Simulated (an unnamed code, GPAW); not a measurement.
# Accuracy in the optics of CdBr2 (model structure)

How far do the settings move the optical read-outs of CdBr2 (model structure)? The cell was made here by substitution or stacking, whether or not such a phase is known. The cell is first relaxed with the unnamed code.

Program: GPAW 26.7.0. Level of theory: DFT, RPBE, plane-wave PAW (GPAW data sets), scalar-relativistic, RPA, optical limit. Results are calculated unless marked as measured.

## (1) Set-up

The cell holds 3 atoms: 1 Cd and 2 Br. Cell: a = 4.457 Å, b = 4.457 Å, c = 30.085 Å, α = 90.0°, β = 90.0°, γ = 90.0°. All Cl replaced by Br in a single layer of CdCl2. Vacuum lies along c. The height across the vacuum is the one that the program set for its solve, not the one typed.

## (2) Relaxation

The structure was built or cut out here, so it is relaxed before any spectrum is computed.

This step: DFT, RPBE, plane-wave PAW, default files, scalar-relativistic, relaxation (unnamed code).

Contents of input.yaml:

```yaml
crystal:
  lattice:
    - [4.4566655, 0.0, 0.0]
    - [0.0, 4.4566655, 0.0]
    - [0.0, 0.0, 18.87485745]
  atoms:
    - { symbol: Cd, position: [0.0, 0.0, 0.5] }
    - { symbol: Br, position: [0.5, 0.0, 0.4167539] }
    - { symbol: Br, position: [0.0, 0.5, 0.5832461] }
  periodic: [true, true, false]
kpoints:
  mp_grid: { grid: [5, 5, 1] }
scf:
  occupations: { method: fermi_dirac, width: 0.05 }
hamiltonian:
  xc: rpbe
output:
  forces: true
  stress: true
relax:
  f_tol: 0.02
  max_steps: 50
  cell: {}
```

The run is started by

```sh
$ dft run input.yaml --threads 1 --pin off --max-ram 4096MiB --backend cpu --events-out ev --progress --plain --runs-dir out
```

Numbers of over 12 decimals in the logs are rounded to 6 here.

Log:

```text
[...]
--- Relaxed structure (4 steps of the walk, 4 accepted, 1 SCFs on fresh bases) ---
  F+E_penalty+E_count = -13844.45327636 eV   max|allowed force component| = 6.573e-3 eV/Å   (the final SCF, on the basis selected at the relaxed cell)
  cell:  # Å, volume = 561.2804 Å³
    - [4.319313, 0, 0]
    - [0, 4.319313, 0.0]
    - [0, 0.0, 30.085033]
  atoms:
    - { symbol: Cd, position: [0, 0, 0.313692] }
    - { symbol: Br, position: [0.5, 0, 0.260577] }
    - { symbol: Br, position: [0, 0.5, 0.366807] }
[key lines of the parts left out:]
SCF converged after 7 iterations
Free energy (F): -13844.453276 eV
Fermi energy:    -5.650704 eV
P = ½ c Tr σ = 0.0092 N/m
```

The job ended after 25 s (1 thread of Arm Neoverse V2, shared host; peak memory 0.52 GiB).

With the open boundary the program solves in a cell lengthened to 30.1 Å along the normal; volumes below are of that cell.

Relaxation path:

```csv
step,energy less that of the first step (eV),largest force component (eV/Å),volume (Å³)
1,0.0000,0.1675,597.54
2,-0.0120,0.0506,590.69
3,-0.0159,0.0319,584.88
4,-0.0227,0.0067,561.28
5*,-0.0217,0.0066,561.28
```

Relaxation steps marked * repeat the geometry before them on a plane-wave basis chosen anew for their cell, so energy and pressure can jump there.

The run keeps the 8 symmetry operations that it works with, so distortions that break them were not tested.

```
cell as run  before  after  change
      a (Å)   4.457  4.319  -3.1 %
      b (Å)   4.457  4.319  -3.1 %
```

The atoms that moved most (Å, along periodic axes as changes of fractional coordinates times the final cell, across vacuum about the mean position):

| atom | dx | dy | dz | length |
| --- | --- | --- | --- | --- |
| Br3 | 0.000 | 0.000 | 0.027 | 0.027 |
| Br2 | 0.000 | 0.000 | -0.027 | 0.027 |

Final coordinates:

```xyz
3
Lattice="4.3193 0.0000 0.0000 0.0000 4.3193 0.0000 0.0000 0.0000 30.0850" Properties=species:S:1:pos:R:3
Cd    0.0000    0.0000    9.4374
Br    2.1597    0.0000    7.8395
Br    0.0000    2.1597   11.0354
```

The relaxation ends with a largest force component of 0.0066 eV/Å.

## (3) Ground state

First the ground state: is it a metal or has it a gap?

This step: DFT, RPBE, plane-wave PAW (GPAW data sets), scalar-relativistic, ground state (GPAW 26.7.0).

The cell differs from the one that the last finished run ended in (c 30.085 → 18.875 Å).

Contents of gs.py:

```python
from ase import Atoms
from ase.dft.bandgap import bandgap
from gpaw import GPAW, PW, FermiDirac

atoms = Atoms(['Cd', 'Br', 'Br'],
              cell=[[4.319313272200, 0.000000000000, 0.000000000000],
                    [0.000000000000, 4.319313272200, 0.000000000000],
                    [0.000000000000, 0.000000000000, 18.874857450000]],
              scaled_positions=[[0.000000000000, 1.000000000000, 0.500000000000],
                                [0.500000000000, 1.000000000000, 0.415338591800],
                                [0.000000000000, 0.500000000000, 0.584661408200]],
              pbc=[True, True, False])
atoms.calc = GPAW(mode=PW(500), xc='RPBE', kpts={'size': (5, 5, 1), 'gamma': True},
                  occupations=FermiDirac(0.05), maxiter=150, txt='gs.txt')
print('energy (eV)', atoms.get_potential_energy())
print('Fermi level (eV)', atoms.calc.get_fermi_level())
print('valence electrons', atoms.calc.get_number_of_electrons())
print('gap (eV)', bandgap(atoms.calc, output=None)[0])
print('direct gap (eV)', bandgap(atoms.calc, direct=True, output=None)[0])
atoms.calc.write('gs.gpw')
```

The run is started by

```sh
$ OMP_NUM_THREADS=1 python gs.py
```

Log:

```text
__  _  _
 | _ |_)|_||  |
 |__||  | ||/\| - 26.7.0

Versions:
  Python: 3.12.14
  ASE:    3.29.0
  Numpy:  2.5.5
  Scipy:  1.18.1
  Libxc:  7.0.0

Input parameters:
  mode=PW(ecut=500.0),
  kpts=MonkhorstPack(size=(5, 5, 1), gamma=True),
  maxiter=150,
  occupations=Occupations(name='fermi-dirac', width=0.05, fixmagmom=False),
  xc=XC(name='RPBE')

Diagonalizing LCAO Hamiltonian
Converting LCAO to pw mode
[...]
|         15 |         1.729 |     0.000 |
|         16 |         1.871 |     0.000 |

Gap: 3.036 eV
Transition (v -> c):
  (s=0, k=3, n=12, [0.40, 0.00, 0.00]) -> (s=0, k=0, n=13, [0.00, 0.00, 0.00])
Direct/indirect transitions are different
Direct gap: 3.049 eV
Transition at: (s=0, k=0, n=12, [0.00, 0.00, 0.00])
vacuum-level: 2.189  # V

--- standard output ---
energy (eV) -6.142851
Fermi level (eV) -3.339254
valence electrons 26.0
gap (eV) 3.036411
direct gap (eV) 3.049261
[key lines of the parts left out:]
Converged in 9 steps
Free energy:      -6.142851
dipole moment: (-31.258126, -31.258126, -0.000073)  # |e|*Ang
```

This step gave:

- energy: -6.143 eV
- Fermi energy: -3.339 eV
- gap on the k-mesh: 3.036 eV
- direct gap on the mesh: 3.049 eV
- electrons: 26

There is a gap, 3.04 eV on this mesh (points off the mesh can give less), so no carriers' term is needed.

## (4) Bands for the response

The response needs many more empty bands than the density does.

This step: DFT, RPBE, plane-wave PAW (GPAW data sets), scalar-relativistic, bands at fixed density (GPAW 26.7.0).

Contents of nscf.py:

```python
from ase.dft.bandgap import bandgap
from gpaw import GPAW, FermiDirac

calc = GPAW('gs.gpw').fixed_density(kpts={'size': (16, 16, 1), 'gamma': True}, nbands=69, convergence={'bands': 63},
                                    occupations=FermiDirac(0.001), txt='nscf.txt')
print('gap (eV)', bandgap(calc, output=None)[0])
print('direct gap (eV)', bandgap(calc, direct=True, output=None)[0])
print('top band over the Fermi level (eV)', min(calc.get_eigenvalues(kpt=k)[62] for k in range(len(calc.get_ibz_k_points()))) - calc.get_fermi_level())
calc.write('full.gpw', mode='all')
```

The run is started by

```sh
$ OMP_NUM_THREADS=1 python nscf.py
```

Log:

```text
Diagonalizing LCAO Hamiltonian
Converting LCAO to pw mode
convergence criteria:
- Maximum integral of absolute [eigenst]ate change: 4e-08 eV^2 / valence electron
maximum number of iterations: 150

SCF iterations
|iter     |      energy | eigst |  dens |
|iter:   1||             | +3.70 |       |
|iter:   2||             | +2.25 |       |
|iter:   3||             | +1.20 |       |
[...]
|iter:  17||             | -7.06 |       |
|iter:  18||             | -7.32 |       |
|iter:  19||             | -7.60c|       |
SCF steps: 19
  __  _  _
 | _ |_)|_||  |
 |__||  | ||/\| - 26.7.0

Versions:
  Python: 3.12.14
  ASE:    3.29.0
  Numpy:  2.5.5
  Scipy:  1.18.1
  Libxc:  7.0.0

Input parameters:
  mode=PW(ecut=500.0),
  convergence={'bands': 63},
  gpts=array([24, 24, 98]),
  kpts=MonkhorstPack(size=(16, 16, 1), gamma=True),
  maxiter=150,
  nbands=69,
  occupations=Occupations(name='fermi-dirac', width=0.001, fixmagmom=False),
  parallel={},
  xc=XC(name='RPBE')

--- standard output ---
gap (eV) 3.036301
direct gap (eV) 3.049261
top band over the Fermi level (eV) 17.847328
```

## (5) Dielectric function, RPA

Transitions between filled and empty bands, summed over the zone, give the optical response, so mesh, band count and broadening shape it.

The induced potential is part of this response.

This step: DFT, RPBE, plane-wave PAW (GPAW data sets), scalar-relativistic, RPA, optical limit (GPAW 26.7.0).

Contents of df.py:

```python
from gpaw.response.df import DielectricFunction

df = DielectricFunction('full.gpw', frequencies={'type': 'nonlinear', 'domega0': 0.03, 'omega2': 8},
                        ecut=30,
                        eta=0.1,
                        nbands=63,
                        truncation='2D',
                        txt='df.txt')
for direction in ['x', 'z']:
    df.get_polarizability(xc='RPA', direction=direction, filename=f'df_{direction}.csv')
```

The run is started by

```sh
$ OMP_NUM_THREADS=1 python df.py
```

Log:

```text
Using integrator: PointIntegrator
NonLinearFrequencyDescriptor(from 0.000 to 34.330 eV, 413 points)
Nonperiodic BCs:  [False False  True]
Using integrator: PointIntegrator
NonLinearFrequencyDescriptor(from 0.000 to 34.330 eV, 413 points)
Nonperiodic BCs:  [False False  True]

Calculating chi0 body with:
    Ground state adapter containing:
    Number of spins: 1
    Number of kpoints: 256
    Number of irreducible kpoints: 45
    Number of completely occupied states: 13
    Number of partially occupied states: 13

    Linear response parametrization:
    q_c: [0.0, 0.0, 0.0]
[...]
Calculating chi0 optical extensions with:
    Ground state adapter containing:
    Number of spins: 1
    Number of kpoints: 256
    Number of irreducible kpoints: 45
    Number of completely occupied states: 13
    Number of partially occupied states: 13

    Linear response parametrization:
    Number of frequency points: 413
    Planewave cutoff: 30.0
    Number of bands: 63
    Number of planewaves: 121
    Broadening (eta): 0.1
Integrating chi0 head and wings.

Symmetries of q_c:
    Direct symmetries (Uq -> q): 8
    Indirect symmetries (TUq -> q): 8
In total 16 allowed symmetries.

45 groups of equivalent kpoints. 82.421875% reduction.

Integral kind: spectral function wings
```

Numbers from this step:

* static polarisability along x: 1.012 Å
* strongest absorbance peak: 10.02 eV
* peak absorbance: 6.718 %

The absorbance of the free sheet, E ∥ x has structure finer than the step of the table below, so its rows give means over 0.5 eV, whole bins alone (the curve runs from 0 to 17.8 eV). Peaks (eV: height): 4.61: 5.79, 5.87: 4.21, 7.44: 6.49, 8.33: 5.81, 10.03: 6.72, 11.79: 5.18, 15.15: 4.16.

Values under the direct gap are tails of Lorentzian lines. Table of absorbance of the free sheet, E ∥ x by photon energy; means over each step:

```csv
photon energy (eV),"absorbance of the free sheet, E ∥ x (%)"
0.5,0.00107
1.0,0.00436
1.5,0.0113
2.0,0.0261
2.5,0.0695
3.0,0.541
3.5,1.28
4.0,2.03
4.5,4.70
5.0,3.56
5.5,3.12
6.0,3.13
6.5,2.43
7.0,4.19
7.5,5.48
8.0,4.98
8.5,5.23
9.0,5.40
9.5,5.57
10.0,6.45
10.5,5.04
11.0,4.27
11.5,4.77
12.0,4.69
12.5,4.39
13.0,3.51
13.5,3.67
14.0,3.54
14.5,3.30
15.0,3.86
15.5,3.53
16.0,3.04
16.5,3.18
17.0,3.15
17.5,3.41
```

## (6) Scissors of 1 eV

A scissors shift moves all empty bands up rigidly, as a cheap stand-in for the quasiparticle correction.

Edit df.py of step 5 so:

```diff
@@ -7,4 +7,5 @@
                         truncation='2D',
+                        eshift=1,
                         txt='df.txt')
-for direction in ['x', 'z']:
+for direction in ['x']:
     df.get_polarizability(xc='RPA', direction=direction, filename=f'df_{direction}.csv')
```

The run is started by

```sh
$ OMP_NUM_THREADS=1 python df.py
```

Log:

```text
Using integrator: PointIntegrator
NonLinearFrequencyDescriptor(from 0.000 to 34.330 eV, 413 points)
Nonperiodic BCs:  [False False  True]
Using integrator: PointIntegrator
NonLinearFrequencyDescriptor(from 0.000 to 34.330 eV, 413 points)
Nonperiodic BCs:  [False False  True]

Calculating chi0 body with:
    Ground state adapter containing:
    Number of spins: 1
    Number of kpoints: 256
    Number of irreducible kpoints: 45
    Number of completely occupied states: 13
    Number of partially occupied states: 13

    Linear response parametrization:
    q_c: [0.0, 0.0, 0.0]
[...]
Calculating chi0 optical extensions with:
    Ground state adapter containing:
    Number of spins: 1
    Number of kpoints: 256
    Number of irreducible kpoints: 45
    Number of completely occupied states: 13
    Number of partially occupied states: 13

    Linear response parametrization:
    Number of frequency points: 413
    Planewave cutoff: 30.0
    Number of bands: 63
    Number of planewaves: 121
    Broadening (eta): 0.1
Integrating chi0 head and wings.

Symmetries of q_c:
    Direct symmetries (Uq -> q): 8
    Indirect symmetries (TUq -> q): 8
In total 16 allowed symmetries.

45 groups of equivalent kpoints. 82.421875% reduction.

Integral kind: spectral function wings
```

Numbers from this step:

```
static polarisability along x : 0.8848 Å
strongest absorbance peak     : 11.02 eV
peak absorbance               : 7.378 %
```

The absorbance of the free sheet has structure finer than the step of the table below, so its rows give means over 0.5 eV, whole bins alone (the curve runs from 0 to 17.8 eV). Peaks (eV: height): base run 4.61: 5.79, 5.87: 4.21, 7.44: 6.49, 8.33: 5.81, 10.03: 6.72, 11.79: 5.18, 15.15: 4.16; scissors of 1 eV 5.56: 6.95, 6.87: 4.96, 8.45: 7.24, 9.35: 6.52, 11.03: 7.38, 12.75: 5.67, 16.23: 4.46.

The runs together. The absorbance of the free sheet by photon energy; means over each step:

```
photon energy (eV)  base run (%)  scissors of 1 eV (%)
               0.5       0.00107                6.0e-4
               1.0       0.00436               0.00236
               1.5        0.0113               0.00571
               2.0        0.0261                0.0115
               2.5        0.0695                0.0217
               3.0         0.541                0.0420
               3.5          1.28                0.1000
               4.0          2.03                 0.718
               4.5          4.70                  1.65
               5.0          3.56                  2.53
               5.5          3.12                  5.67
               6.0          3.13                  4.27
               6.5          2.43                  3.69
               7.0          4.19                  3.67
               7.5          5.48                  2.81
               8.0          4.98                  4.77
               8.5          5.23                  6.20
               9.0          5.40                  5.59
               9.5          5.57                  5.84
              10.0          6.45                  6.01
              10.5          5.04                  6.16
              11.0          4.27                  7.09
              11.5          4.77                  5.54
              12.0          4.69                  4.68
              12.5          4.39                  5.21
              13.0          3.51                  5.11
              13.5          3.67                  4.77
              14.0          3.54                  3.82
              14.5          3.30                  3.97
              15.0          3.86                  3.83
              15.5          3.53                  3.56
              16.0          3.04                  4.14
              16.5          3.18                  3.79
              17.0          3.15                  3.26
              17.5          3.41                  3.39
```

The static polarisability goes from 1.01 to 0.885 Å and the strongest peak goes from 10.0 to 11.0 eV.

## (7) Local-field cutoff, 20 eV

Local fields come from the short-wavelength part of the response; the cutoff sets how many plane waves describe it.

Contents of df.py:

```python
from gpaw.response.df import DielectricFunction

df = DielectricFunction('full.gpw', frequencies={'type': 'nonlinear', 'domega0': 0.03, 'omega2': 8},
                        ecut=20,
                        eta=0.1,
                        nbands=63,
                        truncation='2D',
                        txt='df.txt')
for direction in ['z']:
    df.get_polarizability(xc='RPA', direction=direction, filename=f'df_{direction}.csv')
```

The run is started by

```sh
$ OMP_NUM_THREADS=1 python df.py
```

Log:

```text
Using integrator: PointIntegrator
NonLinearFrequencyDescriptor(from 0.000 to 34.330 eV, 413 points)
Nonperiodic BCs:  [False False  True]
Using integrator: PointIntegrator
NonLinearFrequencyDescriptor(from 0.000 to 34.330 eV, 413 points)
Nonperiodic BCs:  [False False  True]

Calculating chi0 body with:
    Ground state adapter containing:
    Number of spins: 1
    Number of kpoints: 256
    Number of irreducible kpoints: 45
    Number of completely occupied states: 13
    Number of partially occupied states: 13

    Linear response parametrization:
    q_c: [0.0, 0.0, 0.0]
[...]
Calculating chi0 optical extensions with:
    Ground state adapter containing:
    Number of spins: 1
    Number of kpoints: 256
    Number of irreducible kpoints: 45
    Number of completely occupied states: 13
    Number of partially occupied states: 13

    Linear response parametrization:
    Number of frequency points: 413
    Planewave cutoff: 20.0
    Number of bands: 63
    Number of planewaves: 85
    Broadening (eta): 0.1
Integrating chi0 head and wings.

Symmetries of q_c:
    Direct symmetries (Uq -> q): 8
    Indirect symmetries (TUq -> q): 8
In total 16 allowed symmetries.

45 groups of equivalent kpoints. 82.421875% reduction.

Integral kind: spectral function wings
```

The local-field cutoff is low, so local fields may not be converged.

(Continued in part 2 of 2.)

[Machine, clock and banner lines and Python warnings are left out of the logs.]

[Logs are printed without paths, hosts, clocks, repeated set-up lines and the standing remarks that a program may print on its own settings, such as how far it seeks lower states.]

[Hosts, paths, dates, database ids (printed as entryN), source tags and the programs' standing remarks are cut or masked in the printed files.]
